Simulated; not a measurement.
**Charge state −1 of H_i (antibonding, by C) in C (Fd-3m)**

Aim: the structure, spin and electronic states of H_i (antibonding, by C) in C (Fd-3m) with charge −1. The model is a cell of 128 host atoms with 1 H put in.

Program: an electronic-structure code. Level of theory: plane-wave PAW DFT, PBEsol; relaxation and single points of a defect supercell at fixed charge in a uniform background. Results are calculated unless marked as measured.

**1. The starting structure**

The cell holds 129 atoms: 128 C and 1 H. Its edges and angles: a = 9.901 Å, b = 9.901 Å, c = 9.901 Å, α = 60.0°, β = 60.0°, γ = 60.0°. It derives from C (space group Fd-3m). Nearest the centre at fractional (0.634, 0.455, 0.455): H129 at 0.00 Å, C85 at 1.08 Å, C84 at 1.54 Å, C78 at 1.54 Å, C86 at 1.54 Å, C109 at 1.71 Å, C115 at 1.71 Å, C117 at 1.71 Å. The cell carries charge −1.

Known beforehand: the electronic dielectric constant, 5.87, and the static one, 5.87, from a response run on this crystal (DFPT, PBEsol) at that run's own cell.

The relaxed host is scaled by −1.5 % along all axes; the dielectric constants are those of the unstrained host.

The cell's shortest repeat is 9.9 Å.

**2. Relaxing the atoms, PBEsol**

Random displacements of about 0.05 Å break the site symmetry at the start, so that the relaxation can reach a distorted minimum if there is one. Forces are taken at one point at (¼, ¼, ¼). The cell holds 1 electron more than the neutral one, with a uniform background that keeps it neutral on the whole.

File qm1.relax/input.yaml:

```yaml
crystal:
  lattice:
    - [0.0, 1.75022772, 1.75022772]
    - [1.75022772, 0.0, 1.75022772]
    - [1.75022772, 1.75022772, 0.0]
  atoms:
    - { symbol: C, position: [0.0, 0.0, 0.0] }
    - { symbol: C, position: [0.25, 0.25, 0.25] }
  supercell: [4, 4, 4]
  defects:
    - { interstitial: { symbol: H, position: [0.633796, 0.455401, 0.455401] } }
total_charge: -1
basis:
  ecutwfc: 420
  xc_grid: 2
hamiltonian:
  xc: pbesol
  pseudopotentials: { kind: paw, paw: { folder: soft_1 }, xc_functional: pbe }
kpoints:
  mp_grid: { grid: [1, 1, 1], shift: [0.25, 0.25, 0.25] }
scf:
  occupations: { method: fixed }
  max_iter: 80
output:
  forces: true
  charged_corrections: { epsilon: 5.87, static_epsilon: 5.87 }
relax:
  f_tol: 0.02
  max_steps: 80
  random_displacement: { amplitude: 0.05, seed: 5261 }
checkpoint:
  write: "../qm1.relax.run"
  compress: false
  write_wavefunctions: true
  write_every: 100000
```

Run with:

```sh
> dft run input.yaml --threads 4 --pin off --max-ram 7536MiB --backend cpu --events-out ev --progress --plain --runs-dir out
```

Numbers of over 12 decimals in the logs are rounded to 6 here.

The program printed:

```text
[... repeated set-up lines and file paths are left out, and long positions are rounded to six places ...]
Engine: dft, aarch64-unknown-linux-gnu
Pseudopotentials: kind: paw
Pseudopotential: C, paw, valence charge 4, recommended cutoff 420 eV (normal), soft_1/C.paw
Pseudopotential: H, paw, valence charge 1, recommended cutoff 420 eV (normal), soft_1/H.paw
Functional definition: PBEsol
  exchange = pbesol_x
  correlation = pbesol_c
Crystal: 129 atoms, lattice volume = 686.268 Å³
Basis set: ecut = 420 eV, 13443 PW (Γ), exchange–correlation on 144×144×144 points (8 copies of the dense FFT grid, shifted against one another)
Bands: 386, of which v1, the nominal top of the filled ones, is band 257 counted from 1 (256 counted from 0)
Symmetry: 1 space group operations
k-points: 1
Non-local potential: C, projectors of the file, l = 0: 2, l = 1: 2, l = 2: 1
Non-local potential: H, projectors of the file, l = 0: 2, l = 1: 1
PAW form: soft (Blöchl's): semilocal exchange-correlation on the pseudo side does not see the compensation charge
PAW frozen core: C, regenerated for the run's functional, and the local potential with it (the file was generated under x = pbe(κ = 0.804, μ = 0.219515), c = pbe(β = 0.066725))
PAW one-centre angular grid: C, 110 points (default); XC on 64 Gauss nodes
PAW one-centre angular grid: H, 110 points (default); XC on 64 Gauss nodes
Initial density: superposition of atomic densities (chi_scale 0.1, normalization cell, long waves kept (reshape's long-wave potential 0.04 eV rms))
Initial wavefunctions: pseudopotential atomic-orbital guess
Functional: x = pbesol(κ = 0.804, μ = 0.123457), c = pbesol(β = 0.046)
SCF iter   1: F=—  HF=-31593.410628 eV  |F-HF|=—  |Δ(HF+E_count)|=         —  Δρ=1.52e-1  dr2=1.12e2  ethr=3.10e-3  ⟨swp⟩=4.0  Hψ=1310  notcnv=0  defer=121
preconditioner: auto → Resta (q_TF=auto, 2.600 Å⁻¹)  ε∞=4.2  [insulator: Δε(μ)=1.626 eV  Ē_g=17.835 eV  n_scr=180 (ndim 8)  ℏωp=32.1 eV  f_vac=0.000  ε∞_Penn≈4.2]
SCF iter   2: F=—  HF=-31562.523946 eV  |F-HF|=—  |Δ(HF+E_count)|=    3.09e1  Δρ=8.18e-2  dr2=3.30e1  ethr=3.10e-3  ⟨swp⟩=2.0  Hψ=659  notcnv=0  defer=121
SCF iter   3: F=—  HF=-31549.556406 eV  |F-HF|=—  |Δ(HF+E_count)|=    1.30e1  Δρ=7.32e-3  dr2=2.35e-1  ethr=3.10e-3  ⟨swp⟩=2.0  Hψ=530  notcnv=0  defer=121
SCF iter   4: F=—  HF=-31549.631829 eV  |F-HF|=—  |Δ(HF+E_count)|=   7.54e-2  Δρ=2.67e-3  dr2=3.23e-2  ethr=4.57e-5  ⟨swp⟩=3.0  Hψ=704  notcnv=0  defer=127
SCF iter   5: F=—  HF=-31549.645623 eV  |F-HF|=—  |Δ(HF+E_count)|=   1.38e-2  Δρ=4.51e-4  dr2=1.85e-3  ethr=6.28e-6  ⟨swp⟩=3.0  Hψ=426  notcnv=0  defer=127
SCF iter   6: F=—  HF=-31549.645064 eV  |F-HF|=—  |Δ(HF+E_count)|=   5.59e-4  Δρ=1.04e-4  dr2=4.42e-5  ethr=3.59e-7  ⟨swp⟩=3.0  Hψ=701  notcnv=0  defer=127
SCF iter   7: F=-31549.645086 eV  HF=-31549.645087 eV  |F-HF|=2.16e-7  |Δ(HF+E_count)|=   2.27e-5  Δρ=2.33e-5  dr2=2.20e-6  ethr=1.95e-9  ⟨swp⟩=5.0  Hψ=956  notcnv=0
SCF 1 converged in 7 iterations: F = -31549.645086 eV  dr2 = 2.20e-6
  greatest PAW one-centre occupation: 0.666 electrons in one spin orbital (limit 2), on the C atom at site 77 (counted from 0), in its partial waves of l = 0
relax step   1: F+E_penalty+E_count = -31549.64508643 eV  Δ(F+E_penalty+E_count) = +0.000e0 eV  max|allowed force component| = 5.743e0 eV/Å  Δτ_max = 0.0000 Å  (7 SCF iters, dr2 threshold 1.00e-5 eV, accepted)
[... the SCF cycles and remarks between the steps are left out from here to the last step ...]
relax step   2: F+E_penalty+E_count = -31557.17644559 eV  Δ(F+E_penalty+E_count) = -7.531e0 eV  max|allowed force component| = 3.278e0 eV/Å  Δτ_max = 0.1464 Å  (5 SCF iters, dr2 threshold 1.00e-4 eV, accepted)
relax step   3: F+E_penalty+E_count = -31558.93241539 eV  Δ(F+E_penalty+E_count) = -1.756e0 eV  max|allowed force component| = 1.362e0 eV/Å  Δτ_max = 0.2000 Å  (5 SCF iters, dr2 threshold 1.00e-4 eV, accepted)
relax step   4: F+E_penalty+E_count = -31558.41196363 eV  Δ(F+E_penalty+E_count) = +5.205e-1 eV  max|allowed force component| = 2.234e0 eV/Å  Δτ_max = 0.2000 Å  (5 SCF iters, dr2 threshold 1.00e-4 eV, rejected (line search))
relax step   5: F+E_penalty+E_count = -31559.05347419 eV  Δ(F+E_penalty+E_count) = -1.211e-1 eV  max|allowed force component| = 5.713e-1 eV/Å  Δτ_max = 0.0636 Å  (7 SCF iters, accepted)
relax step   6: F+E_penalty+E_count = -31559.08401776 eV  Δ(F+E_penalty+E_count) = -3.054e-2 eV  max|allowed force component| = 2.464e-1 eV/Å  Δτ_max = 0.0557 Å  (4 SCF iters, dr2 threshold 5.63e-5 eV, accepted)
relax step   7: F+E_penalty+E_count = -31559.09076467 eV  Δ(F+E_penalty+E_count) = -6.747e-3 eV  max|allowed force component| = 1.146e-1 eV/Å  Δτ_max = 0.0080 Å  (4 SCF iters, dr2 threshold 1.07e-5 eV, accepted)
relax step   8: F+E_penalty+E_count = -31559.09320170 eV  Δ(F+E_penalty+E_count) = -2.437e-3 eV  max|allowed force component| = 5.892e-2 eV/Å  Δτ_max = 0.0092 Å  (4 SCF iters, dr2 threshold 2.45e-6 eV, accepted)
relax step   9: F+E_penalty+E_count = -31559.09353528 eV  Δ(F+E_penalty+E_count) = -3.336e-4 eV  max|allowed force component| = 4.463e-2 eV/Å  Δτ_max = 0.0082 Å  (4 SCF iters, dr2 threshold 7.51e-7 eV, accepted)
relax step  10: F+E_penalty+E_count = -31559.09404728 eV  Δ(F+E_penalty+E_count) = -5.120e-4 eV  max|allowed force component| = 1.140e-2 eV/Å  Δτ_max = 0.0018 Å  (3 SCF iters, dr2 threshold 5.26e-7 eV, accepted)
iter 1 solved again at ethr=5.79e-11 eV; its pass at ethr=3.10e-3 eV (dr2=2.98e-7 eV) is discarded
SCF iter   1: F=—  HF=-31559.094035 eV  |F-HF|=—  |Δ(HF+E_count)|=         —  Δρ=8.80e-6  dr2=2.97e-7  ethr=5.79e-11  ⟨swp⟩=1.0  Hψ=864  notcnv=0  defer=120
SCF iter   2: F=-31559.094047 eV  HF=-31559.094047 eV  |F-HF|=1.91e-8  |Δ(HF+E_count)|=   1.21e-5  Δρ=4.54e-6  dr2=6.68e-8  ethr=1.95e-11  ⟨swp⟩=2.0  Hψ=978  notcnv=0
SCF 11 converged in 2 iterations: F = -31559.094047 eV  dr2 = 6.68e-8
relax step  11: F+E_penalty+E_count = -31559.09404734 eV  Δ(F+E_penalty+E_count) = -6.551e-8 eV  max|allowed force component| = 1.147e-2 eV/Å  Δτ_max = 0.0000 Å  (2 SCF iters, accepted)
NSCF: frozen V_eff on 1 k-points
the band table was solved once a step of the walk had ended and its energy, with any forces and stress, was formed, with the checks that follow a solve (1815 applications of the Hamiltonian). They found nothing against the state; [...]
SCF converged after 2 iterations
Free energy (F): -31559.094047 eV
Harris-Foulkes:  -31559.094047 eV  (|F-HF|=1.91e-8)
Internal energy: -31559.094047 eV  (E = F + TS)
E sigma→0 (E₀):  -31559.094047 eV
Fermi energy:    16.978777 eV
--- Per-component energies (eV) ---
  E_band       = 2600.800849
  E_kinetic    = 11801.939693
  E_local      = -6777.402711  (includes V_loc(G=0)·N_el)
  E_nonlocal   = 2972.646094
  E_hartree    = 1630.993091
  E_xc         = -6154.988690
  E_vxc        = -7630.427565  (∫ρ·V_xc dr)
  E_paw        = -12321.969575  (= ΣΔE_a)
  E_vpaw       = -1027.942262  (= ΣTr[D̂ρ^β])
  E_aug_tail   = 0.001350  (compensation charges beyond the density's cutoff)
  E_ewald      = -22713.014161
  E_core_change = 2.700862  (= ΣΔE_core)
  E_smearing   = -0.000000  (= −TS)
  E_closure    = 0.000000  (closes the sum)
  E_deformation_potential = -22.864921  (in the stress; not in F)
  Σ components = -31559.094047   (vs F -31559.094047, Δ=0.00e0)
--- Forces (eV/Å), atoms counted from 1 ---
  atom   1  C     -0.00118082    -0.00049524     0.00117497
  atom   2  C     -0.00017870     0.00015324     0.00003363
  [... 75 atoms left out ...]
  atom  78  C     -0.00073917     0.00409990    -0.00763091
  [... 5 atoms left out ...]
  atom  84  C     -0.00255137    -0.01147325     0.00114506
  atom  85  C      0.00354658    -0.00032090    -0.00386911
  atom  86  C      0.00705525     0.00518970    -0.00065839
  [... 21 atoms left out ...]
  atom 108  C      0.00304282     0.00099760    -0.00126192
  atom 109  C     -0.00273327     0.00004860    -0.00102059
  atom 110  C      0.00030450    -0.00238295    -0.00067339
  [... 4 atoms left out ...]
  atom 115  C     -0.00264588     0.00076575     0.00172388
  [... 1 atom left out ...]
  atom 117  C     -0.00309286     0.00048592     0.00058678
  [... 11 atoms left out ...]
  atom 129  H     -0.00370169     0.00316746     0.00821890
  max |Σ_I F_I| component: 5.44e-5 eV/Å
--- Charged-cell corrections in eV (Makov–Payne, q = -1.000 e, ε = 5.870) ---
  F (periodic)     = -31559.094047  (uncorrected; the corrections below are reported, never added to it)
  E_corr1          = +0.401629  (monopole, q²α_M/2εL)
  F Makov-Payne    = -31558.692418  (F + E_corr1; no measured alignment; for a localised charge, not one spread in a band: unchecked)
  no potential alignment in this run, which stands beside a crystal: run the host's input off dft write-host-input, and read the two finished runs by dft place-levels (neither reads a slab, a wire or a sheet, whose cell leaves a vacuum)
--- Band table (eV) ---
  k-point 0: bands = ["-7.8636", "-6.9688", "-6.4305", "-6.3684", [... 378 left out ...] "25.6690", "25.6974", "25.7093", "25.7239"]
--- Relaxed structure (11 steps of the walk, 10 accepted, 0 SCFs on fresh bases) ---
  F+E_penalty+E_count = -31559.09404734 eV   max|allowed force component| = 1.147e-2 eV/Å
  atoms:
    - { symbol: C, position: [-0.000458, -0.000430, 0.000590] }
    - { symbol: C, position: [0.062131, 0.062128, 0.063147] }
    [... 75 atoms left out ...]
    - { symbol: C, position: [0.563111, 0.305535, 0.566155] }
    [... 5 atoms left out ...]
    - { symbol: C, position: [0.563124, 0.565142, 0.306553] }
    - { symbol: C, position: [0.534102, 0.487951, 0.488953] }
    - { symbol: C, position: [0.562943, 0.564829, 0.565808] }
    [... 21 atoms left out ...]
    - { symbol: C, position: [0.813187, 0.310971, 0.311977] }
    - { symbol: C, position: [0.751652, 0.245234, 0.501774] }
    - { symbol: C, position: [0.813108, 0.310874, 0.564625] }
    [... 4 atoms left out ...]
    - { symbol: C, position: [0.751650, 0.500761, 0.246246] }
    [... 1 atom left out ...]
    - { symbol: C, position: [0.751629, 0.500940, 0.501943] }
    [... 11 atoms left out ...]
    - { symbol: H, position: [0.673323, 0.440947, 0.442022] }
```

It took 2.6 min on 4 threads of Arm Neoverse V1, shared host; peak memory 1.8 GiB.

The steps of the relaxation:

| step | energy less that of the first step (eV) | largest force component (eV/Å) |
| --- | --- | --- |
| 1 | 0.0000 | 5.7427 |
| 2 | -7.5314 | 3.2779 |
| 3 | -9.2873 | 1.3620 |
| 4 | -8.7669 | 2.2345 |
| 5 | -9.4084 | 0.5713 |
| 6 | -9.4389 | 0.2464 |
| 7 | -9.4457 | 0.1146 |
| 8 | -9.4481 | 0.0589 |
| 9 | -9.4484 | 0.0446 |
| 10 | -9.4490 | 0.0114 |
| 11 | -9.4490 | 0.0115 |

Relaxation step 4 was tried and not accepted.

The atoms that moved most (Å, from the sites as typed, ahead of the random displacement, the mean shift of all atoms taken out):

| atom | dx | dy | dz | length |
| --- | --- | --- | --- | --- |
| H129 | -0.194 | 0.179 | 0.179 | 0.319 |
| C85 | -0.161 | 0.158 | 0.158 | 0.275 |
| C54 | 0.062 | -0.055 | -0.055 | 0.099 |
| C78 | -0.022 | 0.026 | -0.041 | 0.054 |
| C84 | -0.022 | -0.041 | 0.026 | 0.053 |
| C86 | 0.040 | 0.022 | 0.023 | 0.051 |
| C117 | 0.021 | 0.021 | 0.021 | 0.037 |
| C109 | -0.020 | 0.020 | -0.019 | 0.034 |

The largest force component ends at 0.0115 eV/Å, within the tolerance of 0.02 eV/Å. The energy fell by 9.45 eV, counted from the randomly displaced start.

Neighbours of H129 at the end:

| atom | distance (Å) |
| --- | --- |
| C85 | 1.125 |
| C109 | 1.586 |
| C115 | 1.587 |
| C117 | 1.606 |
| C78 | 1.724 |
| C84 | 1.724 |
| C86 | 1.739 |
| C108 | 1.823 |
| C110 | 1.839 |
| C116 | 1.839 |

(Part 1 of 2 ends here.)

[Logs are printed without paths, hosts, clocks, repeated set-up lines and the standing remarks that a program may print on its own settings, such as how far it seeks lower states.]

[Hosts, paths, dates, database ids (printed as entryN), source tags and the programs' standing remarks are cut or masked in the printed files.]

[A defect's name tells the site on which it was built; relaxed atoms can leave that site.]

[For some hosts the program warned that the k-mesh of the response run may be too coarse for force constants and the static dielectric constant; such warnings are not shown here.]
